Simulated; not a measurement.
**Al2ZnS4 (Fd-3m): S_i (7-fold void), q = −2**

Aim: the structure, spin and electronic states of S_i (7-fold void) in Al2ZnS4 (Fd-3m) with charge −2. The model is a cell of 56 host atoms with 1 S put in.

Calculated with an electronic-structure code; plane-wave PAW DFT, PBEsol; relaxation and single points of a defect supercell at fixed charge in a uniform background.

**1. The structure**

The cell holds 57 atoms: 16 Al, 8 Zn and 33 S. Cell: a = 9.974 Å, b = 9.974 Å, c = 9.974 Å, α = 90.0°, β = 90.0°, γ = 90.0°. It derives from Al2ZnS4 (space group Fd-3m). Nearest the centre at fractional (0.491, 0.250, 0.250): S57 at 0.00 Å, S25 at 2.17 Å, S33 at 2.17 Å, S47 at 2.17 Å, S43 at 2.17 Å, Al15 at 2.21 Å, Al11 at 2.21 Å, Zn17 at 2.40 Å. The cell carries charge −2.

Screening for the image-charge correction: ε∞ = 6.54, ε0 = 11.03, from a response run on this crystal (DFPT, PBEsol) at that run's own cell.

The cell's shortest repeat is 10.0 Å.

**2. Relaxation, PBEsol**

Random displacements of about 0.05 Å break the site symmetry at the start, so that the relaxation can reach a distorted minimum if there is one. Forces are taken at the zone centre alone. The cell holds 2 electrons more than the neutral one, with a uniform background that keeps it neutral on the whole.

File qm2.relax_smeared/input.yaml:

```yaml
crystal:
  lattice:
    - [9.97351626, 0.0, 0.0]
    - [0.0, 9.97351626, 0.0]
    - [0.0, 0.0, 9.97351626]
  atoms:
    - { symbol: Al, position: [0.375, 0.375, 0.625] }
    - { symbol: Al, position: [0.375, 0.875, 0.125] }
    - { symbol: Al, position: [0.875, 0.375, 0.125] }
    - { symbol: Al, position: [0.875, 0.875, 0.625] }
    - { symbol: Al, position: [0.375, 0.125, 0.875] }
    - { symbol: Al, position: [0.375, 0.625, 0.375] }
    - { symbol: Al, position: [0.875, 0.125, 0.375] }
    - { symbol: Al, position: [0.875, 0.625, 0.875] }
    - { symbol: Al, position: [0.125, 0.125, 0.625] }
    - { symbol: Al, position: [0.125, 0.625, 0.125] }
    - { symbol: Al, position: [0.625, 0.125, 0.125] }
    - { symbol: Al, position: [0.625, 0.625, 0.625] }
    - { symbol: Al, position: [0.125, 0.375, 0.875] }
    - { symbol: Al, position: [0.125, 0.875, 0.375] }
    - { symbol: Al, position: [0.625, 0.375, 0.375] }
    - { symbol: Al, position: [0.625, 0.875, 0.875] }
    - { symbol: Zn, position: [0.25, 0.25, 0.25] }
    - { symbol: Zn, position: [0.25, 0.75, 0.75] }
    - { symbol: Zn, position: [0.75, 0.25, 0.75] }
    - { symbol: Zn, position: [0.75, 0.75, 0.25] }
    - { symbol: Zn, position: [0.0, 0.0, 0.0] }
    - { symbol: Zn, position: [0.0, 0.5, 0.5] }
    - { symbol: Zn, position: [0.5, 0.0, 0.5] }
    - { symbol: Zn, position: [0.5, 0.5, 0.0] }
    - { symbol: S, position: [0.38407402, 0.11592598, 0.11592598] }
    - { symbol: S, position: [0.38407402, 0.61592598, 0.61592598] }
    - { symbol: S, position: [0.88407402, 0.11592598, 0.61592598] }
    - { symbol: S, position: [0.88407402, 0.61592598, 0.11592598] }
    - { symbol: S, position: [0.36592598, 0.36592598, 0.86592598] }
    - { symbol: S, position: [0.36592598, 0.86592598, 0.36592598] }
    - { symbol: S, position: [0.86592598, 0.36592598, 0.36592598] }
    - { symbol: S, position: [0.86592598, 0.86592598, 0.86592598] }
    - { symbol: S, position: [0.38407402, 0.38407402, 0.38407402] }
    - { symbol: S, position: [0.38407402, 0.88407402, 0.88407402] }
    - { symbol: S, position: [0.88407402, 0.38407402, 0.88407402] }
    - { symbol: S, position: [0.88407402, 0.88407402, 0.38407402] }
    - { symbol: S, position: [0.36592598, 0.13407402, 0.63407402] }
    - { symbol: S, position: [0.36592598, 0.63407402, 0.13407402] }
    - { symbol: S, position: [0.86592598, 0.13407402, 0.13407402] }
    - { symbol: S, position: [0.86592598, 0.63407402, 0.63407402] }
    - { symbol: S, position: [0.13407402, 0.36592598, 0.63407402] }
    - { symbol: S, position: [0.13407402, 0.86592598, 0.13407402] }
    - { symbol: S, position: [0.63407402, 0.36592598, 0.13407402] }
    - { symbol: S, position: [0.63407402, 0.86592598, 0.63407402] }
    - { symbol: S, position: [0.13407402, 0.13407402, 0.86592598] }
    - { symbol: S, position: [0.13407402, 0.63407402, 0.36592598] }
    - { symbol: S, position: [0.63407402, 0.13407402, 0.36592598] }
    - { symbol: S, position: [0.63407402, 0.63407402, 0.86592598] }
    - { symbol: S, position: [0.11592598, 0.38407402, 0.11592598] }
    - { symbol: S, position: [0.11592598, 0.88407402, 0.61592598] }
    - { symbol: S, position: [0.61592598, 0.38407402, 0.61592598] }
    - { symbol: S, position: [0.61592598, 0.88407402, 0.11592598] }
    - { symbol: S, position: [0.11592598, 0.11592598, 0.38407402] }
    - { symbol: S, position: [0.11592598, 0.61592598, 0.88407402] }
    - { symbol: S, position: [0.61592598, 0.11592598, 0.88407402] }
    - { symbol: S, position: [0.61592598, 0.61592598, 0.38407402] }
  supercell: [1, 1, 1]
  defects: [{ interstitial: { symbol: S, position: [0.490625, 0.25, 0.25] } }]
total_charge: -2
basis:
  ecutwfc: 420
  xc_grid: 2
hamiltonian:
  xc: pbesol
  pseudopotentials: { kind: paw, paw: { folder: soft_1 }, xc_functional: pbe }
kpoints:
  mp_grid: { grid: [1, 1, 1] }
scf:
  occupations: { method: fermi_dirac, width: 0.01 }
  max_iter: 60
output:
  forces: true
  charged_corrections: { epsilon: 6.54, static_epsilon: 11.03 }
relax:
  f_tol: 0.01
  max_steps: 80
  random_displacement: { amplitude: 0.05, seed: 6894 }
checkpoint:
  write: "../qm2.relax_smeared.run"
  compress: false
  write_wavefunctions: true
  write_every: 100000
```

Launch:

```bash
dft run input.yaml --threads 4 --pin off --max-ram 7536MiB --backend cpu --events-out ev --progress --plain --runs-dir out
```

Numbers of over 12 decimals in the logs are rounded to 6 here.

Output:

```text
[... repeated set-up lines and file paths are left out, and long positions are rounded to six places ...]
Engine: dft, aarch64-unknown-linux-gnu
Pseudopotentials: kind: paw
Pseudopotential: Al, paw, valence charge 3, recommended cutoff 420 eV (normal), soft_1/Al.paw
Pseudopotential: Zn, paw, valence charge 12, recommended cutoff 420 eV (normal), soft_1/Zn.paw
Pseudopotential: S, paw, valence charge 6, recommended cutoff 420 eV (normal), soft_1/S.paw
Functional definition: PBEsol
  exchange = pbesol_x
  correlation = pbesol_c
Crystal: 57 atoms, lattice volume = 992.076 Å³
Basis set: ecut = 420 eV, 19381 PW (Γ), exchange–correlation on 144×144×144 points (8 copies of the dense FFT grid, shifted against one another)
Bands: 229, of which v1, the nominal top of the filled ones, is band 172 counted from 1 (171 counted from 0)
Symmetry: 1 space group operations
k-points: 1
Non-local potential: Al, projectors of the file, l = 0: 2, l = 1: 2, l = 2: 1
Non-local potential: Zn, projectors of the file, l = 0: 2, l = 1: 2, l = 2: 3, l = 3: 1
Non-local potential: S, projectors of the file, l = 0: 2, l = 1: 2, l = 2: 1
PAW form: soft (Blöchl's): semilocal exchange-correlation on the pseudo side does not see the compensation charge
PAW frozen core: Al, regenerated for the run's functional, and the local potential with it (the file was generated under x = pbe(κ = 0.804, μ = 0.219515), c = pbe(β = 0.066725))
PAW frozen core: Zn, regenerated for the run's functional, and the local potential with it (the file was generated under x = pbe(κ = 0.804, μ = 0.219515), c = pbe(β = 0.066725))
PAW frozen core: S, regenerated for the run's functional, and the local potential with it (the file was generated under x = pbe(κ = 0.804, μ = 0.219515), c = pbe(β = 0.066725))
PAW one-centre angular grid: Al, 110 points (default); XC on 64 Gauss nodes
PAW one-centre angular grid: Zn, 590 points (default); XC on 64 Gauss nodes
PAW one-centre angular grid: S, 110 points (default); XC on 64 Gauss nodes
Initial density: superposition of atomic densities (chi_scale 0.1, normalization cell, long waves kept (reshape's long-wave potential 0.13 eV rms))
Initial wavefunctions: pseudopotential atomic-orbital guess
Functional: x = pbesol(κ = 0.804, μ = 0.123457), c = pbesol(β = 0.046)
SCF iter   1: F=—  HF=-63878.343939 eV  |F-HF|=—  |Δ(HF+E_count)|=         —  Δρ=3.97e-2  dr2=1.38e1  ethr=3.10e-3  ⟨swp⟩=9.0  Hψ=1280  notcnv=0  defer=39
preconditioner: auto → Resta (q_TF=auto, 2.287 Å⁻¹)  ε∞=5.0  [insulator: Δε(μ)=0.379 eV  Ē_g=10.914 eV  σ=0.010 eV  W_gap=1.00  n_scr=202 (ndim 8)  ℏωp=21.9 eV  f_vac=0.000  D(μ)=0.00/eV (n_scr^D=0)  ε∞_Penn≈5.0]
SCF iter   2: F=—  HF=-63875.428324 eV  |F-HF|=—  |Δ(HF+E_count)|=    2.92e0  Δρ=1.98e-2  dr2=3.65e0  ethr=3.10e-3  ⟨swp⟩=2.0  Hψ=392  notcnv=0  defer=51
SCF iter   3: F=—  HF=-63874.684579 eV  |F-HF|=—  |Δ(HF+E_count)|=   7.44e-1  Δρ=1.08e-2  dr2=6.64e-1  ethr=1.06e-3  ⟨swp⟩=3.0  Hψ=324  notcnv=0  defer=52
SCF iter   4: F=—  HF=-63874.364734 eV  |F-HF|=—  |Δ(HF+E_count)|=   3.20e-1  Δρ=2.76e-3  dr2=5.52e-2  ethr=1.93e-4  ⟨swp⟩=2.0  Hψ=408  notcnv=0  defer=52
SCF iter   5: F=—  HF=-63874.365008 eV  |F-HF|=—  |Δ(HF+E_count)|=   2.74e-4  Δρ=3.86e-4  dr2=2.76e-3  ethr=1.60e-5  ⟨swp⟩=3.0  Hψ=322  notcnv=0  defer=52
SCF iter   6: F=—  HF=-63874.365693 eV  |F-HF|=—  |Δ(HF+E_count)|=   6.86e-4  Δρ=1.74e-4  dr2=2.85e-4  ethr=8.02e-7  ⟨swp⟩=2.0  Hψ=317  notcnv=0  defer=52
SCF iter   7: F=—  HF=-63874.367079 eV  |F-HF|=—  |Δ(HF+E_count)|=   1.39e-3  Δρ=1.68e-4  dr2=1.77e-4  ethr=8.29e-8  ⟨swp⟩=2.0  Hψ=342  notcnv=0  defer=52
SCF iter   8: F=—  HF=-63874.367037 eV  |F-HF|=—  |Δ(HF+E_count)|=   4.12e-5  Δρ=4.80e-5  dr2=4.50e-5  ethr=5.15e-8  ⟨swp⟩=2.0  Hψ=316  notcnv=0  defer=52
SCF iter   9: F=—  HF=-63874.367036 eV  |F-HF|=—  |Δ(HF+E_count)|=   1.05e-6  Δρ=1.14e-5  dr2=3.63e-6  ethr=1.31e-8  ⟨swp⟩=2.0  Hψ=316  notcnv=0  defer=52
SCF iter  10: F=-63874.367037 eV  HF=-63874.367037 eV  |F-HF|=1.66e-7  |Δ(HF+E_count)|=   8.55e-7  Δρ=5.06e-6  dr2=4.25e-7  ethr=7.27e-10  ⟨swp⟩=4.0  Hψ=739  notcnv=0
SCF 1 converged in 10 iterations: F = -63874.367037 eV  dr2 = 4.25e-7
  greatest PAW one-centre occupation: 0.986 electrons in one spin orbital (limit 2), on the Zn atom at site 16 (counted from 0), in its partial waves of l = 2
relax step   1: F+E_penalty+E_count = -63874.36703707 eV  Δ(F+E_penalty+E_count) = +0.000e0 eV  max|allowed force component| = 3.044e0 eV/Å  Δτ_max = 0.0000 Å  (10 SCF iters, dr2 threshold 2.50e-6 eV, accepted)
[... the SCF cycles and remarks between the steps are left out from here to the last step ...]
relax step   2: F+E_penalty+E_count = -63877.27540014 eV  Δ(F+E_penalty+E_count) = -2.908e0 eV  max|allowed force component| = 1.717e0 eV/Å  Δτ_max = 0.1977 Å  (6 SCF iters, dr2 threshold 1.00e-4 eV, accepted)
relax step   3: F+E_penalty+E_count = -63878.60443680 eV  Δ(F+E_penalty+E_count) = -1.329e0 eV  max|allowed force component| = 1.053e0 eV/Å  Δτ_max = 0.2000 Å  (6 SCF iters, dr2 threshold 1.00e-4 eV, accepted)
relax step   4: F+E_penalty+E_count = -63878.97952402 eV  Δ(F+E_penalty+E_count) = -3.751e-1 eV  max|allowed force component| = 6.026e-1 eV/Å  Δτ_max = 0.2000 Å  (6 SCF iters, dr2 threshold 1.00e-4 eV, accepted)
relax step   5: F+E_penalty+E_count = -63879.08217292 eV  Δ(F+E_penalty+E_count) = -1.026e-1 eV  max|allowed force component| = 3.072e-1 eV/Å  Δτ_max = 0.2000 Å  (6 SCF iters, dr2 threshold 1.00e-4 eV, accepted)
relax step   6: F+E_penalty+E_count = -63879.09982128 eV  Δ(F+E_penalty+E_count) = -1.765e-2 eV  max|allowed force component| = 2.479e-1 eV/Å  Δτ_max = 0.2000 Å  (6 SCF iters, dr2 threshold 2.45e-5 eV, accepted)
relax step   7: F+E_penalty+E_count = -63879.12758587 eV  Δ(F+E_penalty+E_count) = -2.776e-2 eV  max|allowed force component| = 6.445e-2 eV/Å  Δτ_max = 0.0830 Å  (6 SCF iters, dr2 threshold 1.60e-5 eV, accepted)
relax step   8: F+E_penalty+E_count = -63879.12936068 eV  Δ(F+E_penalty+E_count) = -1.775e-3 eV  max|allowed force component| = 1.780e-2 eV/Å  Δτ_max = 0.0288 Å  (6 SCF iters, dr2 threshold 2.81e-7 eV, accepted)
SCF iter   1: F=—  HF=-63879.128694 eV  |F-HF|=—  |Δ(HF+E_count)|=         —  Δρ=2.56e-4  dr2=5.12e-4  ethr=1.38e-6  ⟨swp⟩=6.0  Hψ=727  notcnv=0  defer=52
SCF iter   2: F=—  HF=-63879.128575 eV  |F-HF|=—  |Δ(HF+E_count)|=   1.18e-4  Δρ=1.39e-4  dr2=1.23e-4  ethr=1.49e-7  ⟨swp⟩=2.0  Hψ=361  notcnv=0  defer=52
SCF iter   3: F=—  HF=-63879.128553 eV  |F-HF|=—  |Δ(HF+E_count)|=   2.19e-5  Δρ=2.76e-5  dr2=1.02e-5  ethr=3.57e-8  ⟨swp⟩=2.0  Hψ=341  notcnv=0  defer=52
SCF iter   4: F=—  HF=-63879.129631 eV  |F-HF|=—  |Δ(HF+E_count)|=   1.08e-3  Δρ=1.50e-5  dr2=1.57e-6  ethr=2.98e-9  ⟨swp⟩=2.0  Hψ=349  notcnv=0  defer=52
SCF iter   5: F=—  HF=-63879.129631 eV  |F-HF|=—  |Δ(HF+E_count)|=   3.08e-7  Δρ=7.28e-6  dr2=3.58e-7  ethr=4.56e-10  ⟨swp⟩=3.0  Hψ=317  notcnv=0  defer=52
SCF iter   6: F=-63879.129631 eV  HF=-63879.129631 eV  |F-HF|=9.24e-10  |Δ(HF+E_count)|=   1.10e-7  Δρ=1.60e-6  dr2=2.59e-8  ethr=2.91e-11  ⟨swp⟩=5.0  Hψ=854  notcnv=0
SCF 9 converged in 6 iterations: F = -63879.129631 eV  dr2 = 2.59e-8
relax step   9: F+E_penalty+E_count = -63879.12963071 eV  Δ(F+E_penalty+E_count) = -2.700e-4 eV  max|allowed force component| = 4.328e-3 eV/Å  Δτ_max = 0.0113 Å  (6 SCF iters, accepted)
NSCF: frozen V_eff on 1 k-points
the band table was solved once a step of the walk had ended and its energy, with any forces and stress, was formed, with the checks that follow a solve (1156 applications of the Hamiltonian). They found nothing against the state; [...]
SCF converged after 6 iterations
Free energy (F): -63879.129631 eV
Harris-Foulkes:  -63879.129631 eV  (|F-HF|=9.24e-10)
Internal energy: -63879.129631 eV  (E = F + TS)
E sigma→0 (E₀):  -63879.129631 eV
Fermi energy:    8.287800 eV
--- Per-component energies (eV) ---
  E_band       = 391.947019
  E_kinetic    = 5159.174110
  E_local      = -22201.911057  (includes V_loc(G=0)·N_el)
  E_nonlocal   = 7865.528508
  E_hartree    = 8495.446301
  E_xc         = -4187.538965
  E_vxc        = -3688.487320  (∫ρ·V_xc dr)
  E_paw        = -41733.396701  (= ΣΔE_a)
  E_vpaw       = -3733.250300  (= ΣTr[D̂ρ^β])
  E_aug_tail   = -0.001986  (compensation charges beyond the density's cutoff)
  E_ewald      = -17285.159241
  E_core_change = 8.729401  (= ΣΔE_core)
  E_smearing   = -0.000000  (= −TS)
  E_closure    = -0.000000  (closes the sum)
  E_deformation_potential = -27.228011  (in the stress; not in F)
  Σ components = -63879.129631   (vs F -63879.129631, Δ=0.00e0)
--- Forces (eV/Å), atoms counted from 1 ---
  atom   1  Al    -0.00029711     0.00089241    -0.00232602
  atom   2  Al    -0.00105791     0.00186255    -0.00123939
  [... 8 atoms left out ...]
  atom  11  Al    -0.00104010     0.00315778     0.00352887
  [... 3 atoms left out ...]
  atom  15  Al    -0.00019190    -0.00253014    -0.00328953
  [... 1 atom left out ...]
  atom  17  Zn     0.00377624    -0.00083075    -0.00020200
  [... 5 atoms left out ...]
  atom  23  Zn    -0.00151672    -0.00039253    -0.00009687
  atom  24  Zn    -0.00128484     0.00063011    -0.00035556
  atom  25  S      0.00077155    -0.00157715    -0.00162622
  [... 7 atoms left out ...]
  atom  33  S     -0.00225247     0.00263092     0.00156913
  [... 9 atoms left out ...]
  atom  43  S     -0.00086873    -0.00106262     0.00185524
  [... 3 atoms left out ...]
  atom  47  S     -0.00120856     0.00182634    -0.00124521
  [... 9 atoms left out ...]
  atom  57  S      0.00432793     0.00046370     0.00077130
  max |Σ_I F_I| component: 2.74e-5 eV/Å
--- Charged-cell corrections in eV (Makov–Payne, q = -2.000 e, ε = 11.030) ---
  F (periodic)     = -63879.129631  (uncorrected; the corrections below are reported, never added to it)
  E_corr1          = +0.742785  (monopole, q²α_M/2εL)
  F Makov-Payne    = -63878.386846  (F + E_corr1; no measured alignment; for a localised charge, not one spread in a band: unchecked)
  no potential alignment in this run, which stands beside a crystal: run the host's input off dft write-host-input, and read the two finished runs by dft place-levels (neither reads a slab, a wire or a sheet, whose cell leaves a vacuum)
--- Band table (eV) ---
  k-point 0: bands = ["-7.6195", "-6.8727", "-6.8380", "-6.7875", [... 221 left out ...] "13.6597", "13.6929", "13.7155", "13.7534"]
--- Relaxed structure (9 steps of the walk, 9 accepted, 0 SCFs on fresh bases) ---
  F+E_penalty+E_count = -63879.12963071 eV   max|allowed force component| = 4.328e-3 eV/Å
  atoms:
    - { symbol: Al, position: [0.372984, 0.383445, 0.632237] }
    - { symbol: Al, position: [0.372560, 0.868858, 0.117017] }
    [... 8 atoms left out ...]
    - { symbol: Al, position: [0.633705, 0.133709, 0.133343] }
    [... 3 atoms left out ...]
    - { symbol: Al, position: [0.630500, 0.366277, 0.365940] }
    [... 1 atom left out ...]
    - { symbol: Zn, position: [0.240754, 0.252206, 0.251835] }
    [... 5 atoms left out ...]
    - { symbol: Zn, position: [0.505104, 0.002548, 0.497913] }
    - { symbol: Zn, position: [0.505100, 0.498255, 0.002189] }
    - { symbol: S, position: [0.327526, 0.088841, 0.088483] }
    [... 7 atoms left out ...]
    - { symbol: S, position: [0.332025, 0.411869, 0.411514] }
    [... 9 atoms left out ...]
    - { symbol: S, position: [0.666213, 0.381692, 0.118035] }
    [... 3 atoms left out ...]
    - { symbol: S, position: [0.666217, 0.118390, 0.381339] }
    [... 9 atoms left out ...]
    - { symbol: S, position: [0.463480, 0.248423, 0.248070] }
```

Run time: 48 s. Hardware: 4 threads of Arm Neoverse V1, shared host; peak memory 1.1 GiB.

Relaxation path:

```
step  energy less that of the first step (eV)  largest force component (eV/Å)
   1                                   0.0000                          3.0436
   2                                  -2.9084                          1.7168
   3                                  -4.2374                          1.0528
   4                                  -4.6125                          0.6026
   5                                  -4.7151                          0.3072
   6                                  -4.7328                          0.2479
   7                                  -4.7605                          0.0645
   8                                  -4.7623                          0.0178
   9                                  -4.7626                          0.0043
```

The atoms that moved most (Å, from the sites as typed, ahead of the random displacement, the mean shift of all atoms taken out):

```
atom      dx      dy      dz  length
 S25  -0.567  -0.274  -0.274   0.687
 S33  -0.522   0.274   0.274   0.650
 S47   0.317  -0.160   0.154   0.387
 S43   0.317   0.154  -0.160   0.387
 S57  -0.274  -0.019  -0.019   0.275
 Al7   0.142  -0.028   0.033   0.149
 Al3   0.142   0.033  -0.028   0.149
Al11   0.083   0.083   0.083   0.144
```

The largest force component ends at 0.0043 eV/Å, within the tolerance of 0.01 eV/Å. The energy fell by 4.76 eV, counted from the randomly displaced start.

Neighbours of S57 at the end:

```
atom  distance (Å)
Zn17         2.222
Al11         2.345
Al15         2.353
 S25         2.628
 S33         2.652
 S43         2.745
 S47         2.745
Zn24         3.521
Zn23         3.521
```

(Continued in part 2 of 2.)

[Logs are printed without paths, hosts, clocks, repeated set-up lines and the standing remarks that a program may print on its own settings, such as how far it seeks lower states.]

[Hosts, paths, dates, database ids (printed as entryN), source tags and the programs' standing remarks are cut or masked in the printed files.]

[A defect's name tells the site on which it was built; relaxed atoms can leave that site.]

[For some hosts the program warned that the k-mesh of the response run may be too coarse for force constants and the static dielectric constant; such warnings are not shown here.]
